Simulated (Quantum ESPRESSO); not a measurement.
# Carriers in BeSe, part 3 of 5

Aim: where do the bands of BeSe have their extrema, how heavy are electrons and holes, and what Seebeck coefficient follows?

Quantum ESPRESSO 7.5; DFT LDA, scalar-relativistic, plane waves, GBRV ultrasoft pseudopotentials.

So far, gap on the ground-state mesh (eV): step 2 (a first look on a coarse mesh) 2.37; step 3 (relaxing the structure) 2.39. The relaxed cell has a = 5.085 Å (conventional setting).

The database entry behind the starting cell differs from later determinations by our own check (about 1.3 % short), so it need not match the best structure at ambient conditions.

**4. Ground state**

The self-consistent density of the unstrained cell, on which its band runs build.

Contents of scf.in:

```
&control
   calculation = 'scf'
   prefix = 'x'
   outdir = './tmp'
   pseudo_dir = './pseudo'
   tprnfor = .true.
   tstress = .true.
/
&system
   ibrav = 0
   nat = 2
   ntyp = 2
   ecutwfc = 45.0
   ecutrho = 270.0
   occupations = 'fixed'
   nbnd = 7
/
&electrons
   conv_thr = 1.0d-12
   mixing_beta = 0.7
   electron_maxstep = 100
/
ATOMIC_SPECIES
 Be      9.0122  Be.upf
 Se     78.9710  Se.upf
CELL_PARAMETERS angstrom
     0.000000000    2.542290231    2.542290231
     2.542290231    0.000000000    2.542290231
     2.542290231    2.542290231    0.000000000
ATOMIC_POSITIONS crystal
 Be     0.000000000   0.000000000   0.000000000
 Se     0.250000000   0.250000000   0.250000000
K_POINTS automatic
 8 8 8 0 0 0
```

The run is started by

```bash
$ OMP_NUM_THREADS=1 mpirun -n 4 pw.x -nk 4 -in scf.in > scf.out
```

Output:

```text
[banner, memory and clock lines left out]
Program PWSCF v.7.5

     Message from routine setup:
     using ibrav=0 with symmetry is DISCOURAGED, use correct ibrav instead

     G-vector sticks info

     bravais-lattice index     =            0
     lattice parameter (alat)  =       6.7942  a.u.
     unit-cell volume          =     221.7696 (a.u.)^3
     number of atoms/cell      =            2
     number of atomic types    =            2
     number of electrons       =        10.00
     number of Kohn-Sham states=            7
     kinetic-energy cutoff     =      45.0000  Ry
     charge density cutoff     =     270.0000  Ry
     scf convergence threshold =      1.0E-12
     mixing beta               =       0.7000
     number of iterations used =            8  plain     mixing
     Exchange-correlation= SLA  PZ   NOGX NOGC
                           (   1   1   0   0   0   0   0)

     celldm(1)=   6.794210  celldm(2)=   0.000000  celldm(3)=   0.000000
     celldm(4)=   0.000000  celldm(5)=   0.000000  celldm(6)=   0.000000

     crystal axes: (cart. coord. in units of alat)
               a(1) = (   0.000000   0.707107   0.707107 )
               a(2) = (   0.707107   0.000000   0.707107 )
               a(3) = (   0.707107   0.707107   0.000000 )

     reciprocal axes: (cart. coord. in units 2 pi/alat)
               b(1) = ( -0.707107  0.707107  0.707107 )
               b(2) = (  0.707107 -0.707107  0.707107 )
               b(3) = (  0.707107  0.707107 -0.707107 )

     PseudoPot. # 1 for Be read from file:
     ./pseudo/Be.upf
     Pseudo is Ultrasoft, Zval =  4.0
     Using radial grid of  769 points,  6 beta functions with:
                l(1) =   0
                l(2) =   0
                l(3) =   0
                l(4) =   1
                l(5) =   1
                l(6) =   2
     Q(r) pseudized with 10 coefficients,  rinner =    1.000   1.000   1.000
                                                       1.000   1.000

     PseudoPot. # 2 for Se read from file:
     ./pseudo/Se.upf
     Pseudo is Ultrasoft + core correction, Zval =  6.0
     Using radial grid of  877 points,  6 beta functions with:
                l(1) =   0
                l(2) =   0
                l(3) =   1
                l(4) =   1
                l(5) =   2
                l(6) =   2
     Q(r) pseudized with  8 coefficients,  rinner =    1.300   1.300   1.300
                                                       1.300   1.300

     atomic species   valence    mass     pseudopotential
     Be                4.00     9.01220     Be( 1.00)
     Se                6.00    78.97100     Se( 1.00)

     24 Sym. Ops. (no inversion) found

   Cartesian axes

     site n.     atom                  positions (alat units)
         1        Be     tau(   1) = (   0.0000000   0.0000000   0.0000000  )
         2        Se     tau(   2) = (   0.3535534   0.3535534   0.3535534  )

     number of k points=    29
                       cart. coord. in units 2pi/alat
        k(    1) = (   0.0000000   0.0000000   0.0000000), wk =   0.0039062
        k(    2) = (   0.0883883   0.0883883  -0.0883883), wk =   0.0312500
        k(    3) = (   0.1767767   0.1767767  -0.1767767), wk =   0.0312500
        k(    4) = (   0.2651650   0.2651650  -0.2651650), wk =   0.0312500
        k(    5) = (  -0.3535534  -0.3535534   0.3535534), wk =   0.0156250
        k(    6) = (   0.1767767   0.0000000   0.0000000), wk =   0.0234375
        k(    7) = (   0.2651650   0.0883883  -0.0883883), wk =   0.0937500
        k(    8) = (   0.3535534   0.1767767  -0.1767767), wk =   0.0937500
        k(    9) = (  -0.2651650  -0.4419417   0.4419417), wk =   0.0937500
        k(   10) = (  -0.1767767  -0.3535534   0.3535534), wk =   0.0937500
        k(   11) = (  -0.0883883  -0.2651650   0.2651650), wk =   0.0937500
        k(   12) = (   0.0000000  -0.1767767   0.1767767), wk =   0.0468750
        k(   13) = (   0.3535534   0.0000000   0.0000000), wk =   0.0234375
        k(   14) = (   0.4419417   0.0883883  -0.0883883), wk =   0.0937500
        k(   15) = (  -0.1767767  -0.5303301   0.5303301), wk =   0.0937500
        k(   16) = (  -0.0883883  -0.4419417   0.4419417), wk =   0.0937500
[...]
k(   22) = (   0.3535534   0.1767767   0.0000000), wk =   0.0937500
        k(   23) = (  -0.2651650  -0.4419417   0.6187184), wk =   0.1875000
        k(   24) = (  -0.1767767  -0.3535534   0.5303301), wk =   0.0937500
        k(   25) = (  -0.1767767  -0.5303301   0.7071068), wk =   0.0937500
        k(   26) = (  -0.0883883  -0.4419417   0.6187184), wk =   0.1875000
        k(   27) = (   0.0000000  -0.3535534   0.5303301), wk =   0.0937500
        k(   28) = (  -0.7071068   0.1767767  -0.0000000), wk =   0.0468750
        k(   29) = (  -0.7071068   0.3535534   0.0000000), wk =   0.0234375

     Dense  grid:    16529 G-vectors     FFT dimensions: (  36,  36,  36)

     Smooth grid:     9185 G-vectors     FFT dimensions: (  30,  30,  30)

     Initial potential from superposition of free atoms

     starting charge       9.9998, renormalised to      10.0000
     Starting wfcs are    9 randomized atomic wfcs

     per-process dynamical memory:    17.8 Mb

     Self-consistent Calculation

     iteration #  1     ecut=    45.00 Ry     beta= 0.70
     Davidson diagonalization with overlap
     ethr =  1.00E-02,  avg # of iterations =  2.9

     Threshold (ethr) on eigenvalues was too large:
     Diagonalizing with lowered threshold

     Davidson diagonalization with overlap
     ethr =  3.42E-04,  avg # of iterations =  1.8

     total energy              =     -71.30030113 Ry
     estimated scf accuracy    <       0.03599195 Ry

     iteration #  2     ecut=    45.00 Ry     beta= 0.70
     Davidson diagonalization with overlap
     ethr =  3.60E-04,  avg # of iterations =  1.2

     total energy              =     -71.30259325 Ry
     estimated scf accuracy    <       0.00093489 Ry

     iteration #  3     ecut=    45.00 Ry     beta= 0.70
     Davidson diagonalization with overlap
     ethr =  9.35E-06,  avg # of iterations =  5.3

     total energy              =     -71.30276612 Ry
     estimated scf accuracy    <       0.00004025 Ry

     iteration #  4     ecut=    45.00 Ry     beta= 0.70
     Davidson diagonalization with overlap
     ethr =  4.02E-07,  avg # of iterations =  4.7

     total energy              =     -71.30279127 Ry
     estimated scf accuracy    <       0.00000309 Ry

     iteration #  5     ecut=    45.00 Ry     beta= 0.70
     Davidson diagonalization with overlap
     ethr =  3.09E-08,  avg # of iterations =  5.1

     total energy              =     -71.30279505 Ry
     estimated scf accuracy    <       0.00000003 Ry

     iteration #  6     ecut=    45.00 Ry     beta= 0.70
     Davidson diagonalization with overlap
     ethr =  3.01E-10,  avg # of iterations =  8.9

     total energy              =     -71.30279523 Ry
     estimated scf accuracy    <          2.4E-09 Ry

     iteration #  7     ecut=    45.00 Ry     beta= 0.70
     Davidson diagonalization with overlap
     ethr =  2.37E-11,  avg # of iterations =  4.5

     total energy              =     -71.30279524 Ry
     estimated scf accuracy    <          1.7E-10 Ry

     iteration #  8     ecut=    45.00 Ry     beta= 0.70
     Davidson diagonalization with overlap
     ethr =  1.70E-12,  avg # of iterations =  4.8

     End of self-consistent calculation

          k = 0.0000 0.0000 0.0000 (  1139 PWs)   bands (ev):

   -92.2814  -8.4724   5.5964   5.5964   5.5964  10.0196  10.5383

          k = 0.0884 0.0884-0.0884 (  1137 PWs)   bands (ev):

   -92.2814  -8.3119   4.2238   5.3711   5.3711  10.1460  10.9045

          k = 0.1768 0.1768-0.1768 (  1131 PWs)   bands (ev):

   -92.2814  -7.8737   2.0501   4.9337   4.9337  10.0826  11.4659

          k = 0.2652 0.2652-0.2652 (  1143 PWs)   bands (ev):

   -92.2814  -7.3286   0.3287   4.5882   4.5882  10.0065  11.5650

          k =-0.3536-0.3536 0.3536 (  1158 PWs)   bands (ev):

   -92.2814  -7.0521  -0.3541   4.4631   4.4631   9.9751  11.5061

          k = 0.1768 0.0000 0.0000 (  1151 PWs)   bands (ev):

   -92.2814  -8.2584   4.4463   4.9417   4.9417   9.9698  11.4472

          k = 0.2652 0.0884-0.0884 (  1130 PWs)   bands (ev):

   -92.2814  -7.9115   2.7052   4.4366   4.6325  10.0631  11.5529

          k = 0.3536 0.1768-0.1768 (  1119 PWs)   bands (ev):

   -92.2813  -7.3903   0.9144   4.1340   4.1362  10.2594  11.7035

          k =-0.2652-0.4419 0.4419 (  1133 PWs)   bands (ev):

   -92.2813  -6.9941  -0.1047   3.6990   4.1340  10.3537  11.6267

          k =-0.1768-0.3536 0.3536 (  1131 PWs)   bands (ev):

   -92.2814  -7.0881   0.1186   3.5156   4.4199  10.5497  11.6990

          k =-0.0884-0.2652 0.2652 (  1124 PWs)   bands (ev):

   -92.2813  -7.5731   1.4466   3.6771   4.8985  10.7162  11.6525

          k = 0.0000-0.1768 0.1768 (  1151 PWs)   bands (ev):

   -92.2814  -8.0577   3.1609   4.3264   5.3386  10.5755  11.0618

          k = 0.3536 0.0000 0.0000 (  1118 PWs)   bands (ev):

   -92.2813  -7.6737   2.5730   3.8573   3.8573   9.2280  11.3647

          k = 0.4419 0.0884-0.0884 (  1128 PWs)   bands (ev):

   -92.2813  -7.2424   1.4099   3.2593   3.5069   9.2732  11.2361

          k =-0.1768-0.5303 0.5303 (  1128 PWs)   bands (ev):

   -92.2813  -6.8381   0.4941   2.4881   3.4942   9.5441  12.7060

          k =-0.0884-0.4419 0.4419 (  1135 PWs)   bands (ev):

   -92.2813  -6.7802   0.4011   2.0138   3.8183   9.9635  13.5835

          k = 0.0000-0.3536 0.3536 (  1125 PWs)   bands (ev):

[...]
k = 0.5303-0.0000 0.0000 (  1126 PWs)   bands (ev):

[...]
k =-0.0884-0.6187 0.6187 (  1131 PWs)   bands (ev):

[...]
k = 0.0000-0.5303 0.5303 (  1136 PWs)   bands (ev):

[...]
k =-0.7071 0.0000 0.0000 (  1138 PWs)   bands (ev):

[...]
k = 0.3536 0.1768 0.0000 (  1117 PWs)   bands (ev):

   -92.2813  -7.5177   1.7989   3.2891   4.3625  10.3029  12.0240

          k =-0.2652-0.4419 0.6187 (  1133 PWs)   bands (ev):

   -92.2813  -7.0419   0.6830   2.7226   3.8690  10.8021  11.6400

          k =-0.1768-0.3536 0.5303 (  1128 PWs)   bands (ev):

   -92.2813  -6.8086   0.1646   2.6149   3.6180  10.9697  11.3309

          k =-0.1768-0.5303 0.7071 (  1129 PWs)   bands (ev):

   -92.2813  -6.8670   0.9025   2.5382   3.0284   9.5856  11.1394

          k =-0.0884-0.4419 0.6187 (  1133 PWs)   bands (ev):

   -92.2813  -6.6219   0.7260   1.7634   2.8381  10.2415  12.5243

          k = 0.0000-0.3536 0.5303 (  1126 PWs)   bands (ev):

   -92.2813  -6.7055   0.7958   1.6071   3.2358  10.8504  12.3644

          k =-0.7071 0.1768-0.0000 (  1134 PWs)   bands (ev):

   -92.2813  -6.5487   0.5893   2.2926   2.4127   9.2428  10.7903

          k =-0.7071 0.3536 0.0000 (  1124 PWs)   bands (ev):

   -92.2813  -6.5283   1.0859   1.5652   2.0962  11.6571  12.7106

     highest occupied, lowest unoccupied level (ev):     5.5964    7.9881

!    total energy              =     -71.30279524 Ry
     estimated scf accuracy    <          7.2E-13 Ry

     The total energy is the sum of the following terms:
     one-electron contribution =     -15.95432048 Ry
     hartree contribution      =       7.66133800 Ry
     xc contribution           =     -34.19087363 Ry
     ewald contribution        =     -28.81893912 Ry

     convergence has been achieved in   8 iterations

     Forces acting on atoms (cartesian axes, Ry/au):

     atom    1 type  1   force =    -0.00000000    0.00000000    0.00000000
     atom    2 type  2   force =     0.00000000    0.00000000    0.00000000

     Total force =     0.000000     Total SCF correction =     0.000000

     Computing stress (Cartesian axis) and pressure

          total   stress  (Ry/bohr**3)                   (kbar)     P=        0.04
   0.00000025   0.00000000   0.00000000            0.04        0.00        0.00
   0.00000000   0.00000025   0.00000000            0.00        0.04        0.00
   0.00000000   0.00000000   0.00000025            0.00        0.00        0.04

     XML data file, charge density, pseudopotentials, collected wavefunctions
```

Run time: 2.9 s. Hardware: 4 MPI ranks of Arm Neoverse V1, shared host; peak memory 0.08 GiB.

At this level the gap is 2.39 eV on the k-mesh of the self-consistent run, which can miss the band edges.

**5. Band mesh and path**

Transport needs the bands over the whole zone. They are solved at fixed density on 22×22×22 points, with empty bands.

Contents of nscf.in:

```
&control
  verbosity = 'high'
   calculation = 'nscf'
   prefix = 'x'
   outdir = './tmp'
   pseudo_dir = './pseudo'
/
&system
  nbnd = 13
   ibrav = 0
   nat = 2
   ntyp = 2
   ecutwfc = 45.0
   ecutrho = 270.0
   occupations = 'fixed'
/
&electrons
  diago_full_acc = .true.
  diago_thr_init = 1.0d-9
   conv_thr = 1.0d-12
   mixing_beta = 0.7
   electron_maxstep = 100
/
ATOMIC_SPECIES
 Be      9.0122  Be.upf
 Se     78.9710  Se.upf
CELL_PARAMETERS angstrom
     0.000000000    2.542290231    2.542290231
     2.542290231    0.000000000    2.542290231
     2.542290231    2.542290231    0.000000000
ATOMIC_POSITIONS crystal
 Be     0.000000000   0.000000000   0.000000000
 Se     0.250000000   0.250000000   0.250000000
K_POINTS automatic
 22 22 22 0 0 0
```

The run is started by

```bash
$ OMP_NUM_THREADS=1 mpirun -n 4 pw.x -nk 4 -in nscf.in > nscf.out
```

Output:

```text
[banner, memory and clock lines left out]
Program PWSCF v.7.5

     Atomic positions and unit cell read from directory:
     ./tmp/x.save/

     Message from routine setup:
     using ibrav=0 with symmetry is DISCOURAGED, use correct ibrav instead

     G-vector sticks info

     bravais-lattice index     =            0
     lattice parameter (alat)  =       6.7942  a.u.
     unit-cell volume          =     221.7696 (a.u.)^3
     number of atoms/cell      =            2
     number of atomic types    =            2
     number of electrons       =        10.00
     number of Kohn-Sham states=           13
     kinetic-energy cutoff     =      45.0000  Ry
     charge density cutoff     =     270.0000  Ry
     Exchange-correlation= SLA  PZ   NOGX NOGC
                           (   1   1   0   0   0   0   0)

     celldm(1)=   6.794210  celldm(2)=   0.000000  celldm(3)=   0.000000
     celldm(4)=   0.000000  celldm(5)=   0.000000  celldm(6)=   0.000000

     crystal axes: (cart. coord. in units of alat)
               a(1) = (   0.000000   0.707107   0.707107 )
               a(2) = (   0.707107   0.000000   0.707107 )
               a(3) = (   0.707107   0.707107   0.000000 )

     reciprocal axes: (cart. coord. in units 2 pi/alat)
               b(1) = ( -0.707107  0.707107  0.707107 )
               b(2) = (  0.707107 -0.707107  0.707107 )
               b(3) = (  0.707107  0.707107 -0.707107 )

     PseudoPot. # 1 for Be read from file:
     ./pseudo/Be.upf
     Pseudo is Ultrasoft, Zval =  4.0
     Using radial grid of  769 points,  6 beta functions with:
                l(1) =   0
                l(2) =   0
                l(3) =   0
                l(4) =   1
                l(5) =   1
                l(6) =   2
     Q(r) pseudized with 10 coefficients,  rinner =    1.000   1.000   1.000
                                                       1.000   1.000

     PseudoPot. # 2 for Se read from file:
     ./pseudo/Se.upf
     Pseudo is Ultrasoft + core correction, Zval =  6.0
     Using radial grid of  877 points,  6 beta functions with:
                l(1) =   0
                l(2) =   0
                l(3) =   1
                l(4) =   1
                l(5) =   2
                l(6) =   2
     Q(r) pseudized with  8 coefficients,  rinner =    1.300   1.300   1.300
                                                       1.300   1.300

     atomic species   valence    mass     pseudopotential
     Be                4.00     9.01220     Be( 1.00)
     Se                6.00    78.97100     Se( 1.00)

     24 Sym. Ops. (no inversion) found

   Cartesian axes

     site n.     atom                  positions (alat units)
         1        Be     tau(   1) = (   0.0000000   0.0000000   0.0000000  )
         2        Se     tau(   2) = (   0.3535534   0.3535534   0.3535534  )

   Crystallographic axes

     site n.     atom                  positions (cryst. coord.)
         1        Be     tau(   1) = (  0.0000000  0.0000000  0.0000000  )
         2        Se     tau(   2) = (  0.2500000  0.2500000  0.2500000  )

     number of k points=   328
                       cart. coord. in units 2pi/alat
        k(    1) = (   0.0000000   0.0000000   0.0000000), wk =   0.0001878
        k(    2) = (   0.0321412   0.0321412  -0.0321412), wk =   0.0015026
        k(    3) = (   0.0642824   0.0642824  -0.0642824), wk =   0.0015026
        k(    4) = (   0.0964237   0.0964237  -0.0964237), wk =   0.0015026
        k(    5) = (   0.1285649   0.1285649  -0.1285649), wk =   0.0015026
        k(    6) = (   0.1607061   0.1607061  -0.1607061), wk =   0.0015026
        [...]

                       cryst. coord.
        k(    1) = (   0.0000000   0.0000000   0.0000000), wk =   0.0001878
        k(    2) = (   0.0000000   0.0000000   0.0454545), wk =   0.0015026
        k(    3) = (   0.0000000   0.0000000   0.0909091), wk =   0.0015026
        k(    4) = (   0.0000000   0.0000000   0.1363636), wk =   0.0015026
        k(    5) = (   0.0000000   0.0000000   0.1818182), wk =   0.0015026
        k(    6) = (  -0.0000000  -0.0000000   0.2272727), wk =   0.0015026
        [...]

     Dense  grid:    16529 G-vectors     FFT dimensions: (  36,  36,  36)

     Smooth grid:     9185 G-vectors     FFT dimensions: (  30,  30,  30)

     Dynamical RAM for                 wfc:       0.22 MB

     Dynamical RAM for     wfc (w. buffer):       0.22 MB

     Dynamical RAM for           str. fact:       0.50 MB

     Dynamical RAM for           local pot:       0.00 MB

     Dynamical RAM for          nlocal pot:       0.55 MB

     Dynamical RAM for                qrad:       2.64 MB

     Dynamical RAM for          rho,v,vnew:       1.82 MB

     Dynamical RAM for           G-vectors:       1.02 MB

     Dynamical RAM for          h,s,v(r/c):       0.03 MB

     Dynamical RAM for          <psi|beta>:       0.01 MB

     Dynamical RAM for                 psi:       0.45 MB

     Dynamical RAM for                hpsi:       0.45 MB

     Dynamical RAM for                spsi:       0.45 MB

     Dynamical RAM for      wfcinit/wfcrot:       0.45 MB

     Dynamical RAM for           addusdens:      11.98 MB

     The potential is recalculated from file :
     ./tmp/x.save/charge-density

     Starting wfcs are    9 randomized atomic wfcs +    4 random wfcs

     Band Structure Calculation
     Davidson diagonalization with overlap

     Computing kpt #:     1  of    82 on this pool

     Computing kpt #:     2  of    82 on this pool

     Computing kpt #:     3  of    82 on this pool

     Computing kpt #:     4  of    82 on this pool

     Computing kpt #:     5  of    82 on this pool

     Computing kpt #:     6  of    82 on this pool

     Computing kpt #:     7  of    82 on this pool

     Computing kpt #:     8  of    82 on this pool

     Computing kpt #:     9  of    82 on this pool

     Computing kpt #:    10  of    82 on this pool

     Computing kpt #:    11  of    82 on this pool

     Computing kpt #:    12  of    82 on this pool

     Computing kpt #:    13  of    82 on this pool

     Computing kpt #:    14  of    82 on this pool

     Computing kpt #:    15  of    82 on this pool

     Computing kpt #:    16  of    82 on this pool

[...]
Computing kpt #:    75  of    82 on this pool

     Computing kpt #:    76  of    82 on this pool

     Computing kpt #:    77  of    82 on this pool

     Computing kpt #:    78  of    82 on this pool

     Computing kpt #:    79  of    82 on this pool

     Computing kpt #:    80  of    82 on this pool

     Computing kpt #:    81  of    82 on this pool

     Computing kpt #:    82  of    82 on this pool

     ethr =  1.00E-09,  avg # of iterations = 54.4

     End of band structure calculation

          k = 0.0000 0.0000 0.0000 (  1139 PWs)   bands (ev):

   -92.2814  -8.4724   5.5964   5.5964   5.5964  10.0196  10.5383  10.5383
    10.5383  17.6562  18.3175  18.3175  20.1319

          k = 0.0321 0.0321-0.0321 (  1133 PWs)   bands (ev):

   -92.2814  -8.4508   5.3634   5.5631   5.5631  10.0877  10.5933  10.5933
    10.7093  17.6786  18.0585  18.0585  20.0673

          k = 0.0643 0.0643-0.0643 (  1134 PWs)   bands (ev):

   -92.2814  -8.3867   4.7793   5.4701   5.4701  10.1417  10.7459  10.7459
    11.2556  17.5911  17.5911  17.7268  19.9426

          k = 0.0964 0.0964-0.0964 (  1137 PWs)   bands (ev):

   -92.2814  -8.2821   4.0277   5.3343   5.3343  10.1438  10.9620  10.9620
    12.0244  17.1805  17.1805  17.7483  19.9009

     [... levels at further points cut ...]
          k =-0.7071 0.3214-0.0000 (  1134 PWs)   bands (ev):

   -92.2813  -6.5291   1.0421   1.6177   2.1081  11.3904  12.6361  12.9972
    14.0664  19.1333  19.3461  21.8945  22.7058

     highest occupied, lowest unoccupied level (ev):     5.5964    7.9881

     XML data file, pseudopotentials, collected wavefunctions
```

It took 32 s on 4 MPI ranks; peak memory 0.08 GiB; 2.2 min of CPU time.

This step gave:

- gap on the band mesh: 2.392 eV

[end of part 3 of 5]

[Launcher and loader lines and one remark on files are left out of these logs.]

[Logs are printed without paths, hosts, clocks, repeated set-up lines and the standing remarks that a program may print on its own settings, such as how far it seeks lower states.]

[Hosts, paths, dates, database ids (printed as entryN), source tags and the programs' standing remarks are cut or masked in the printed files.]
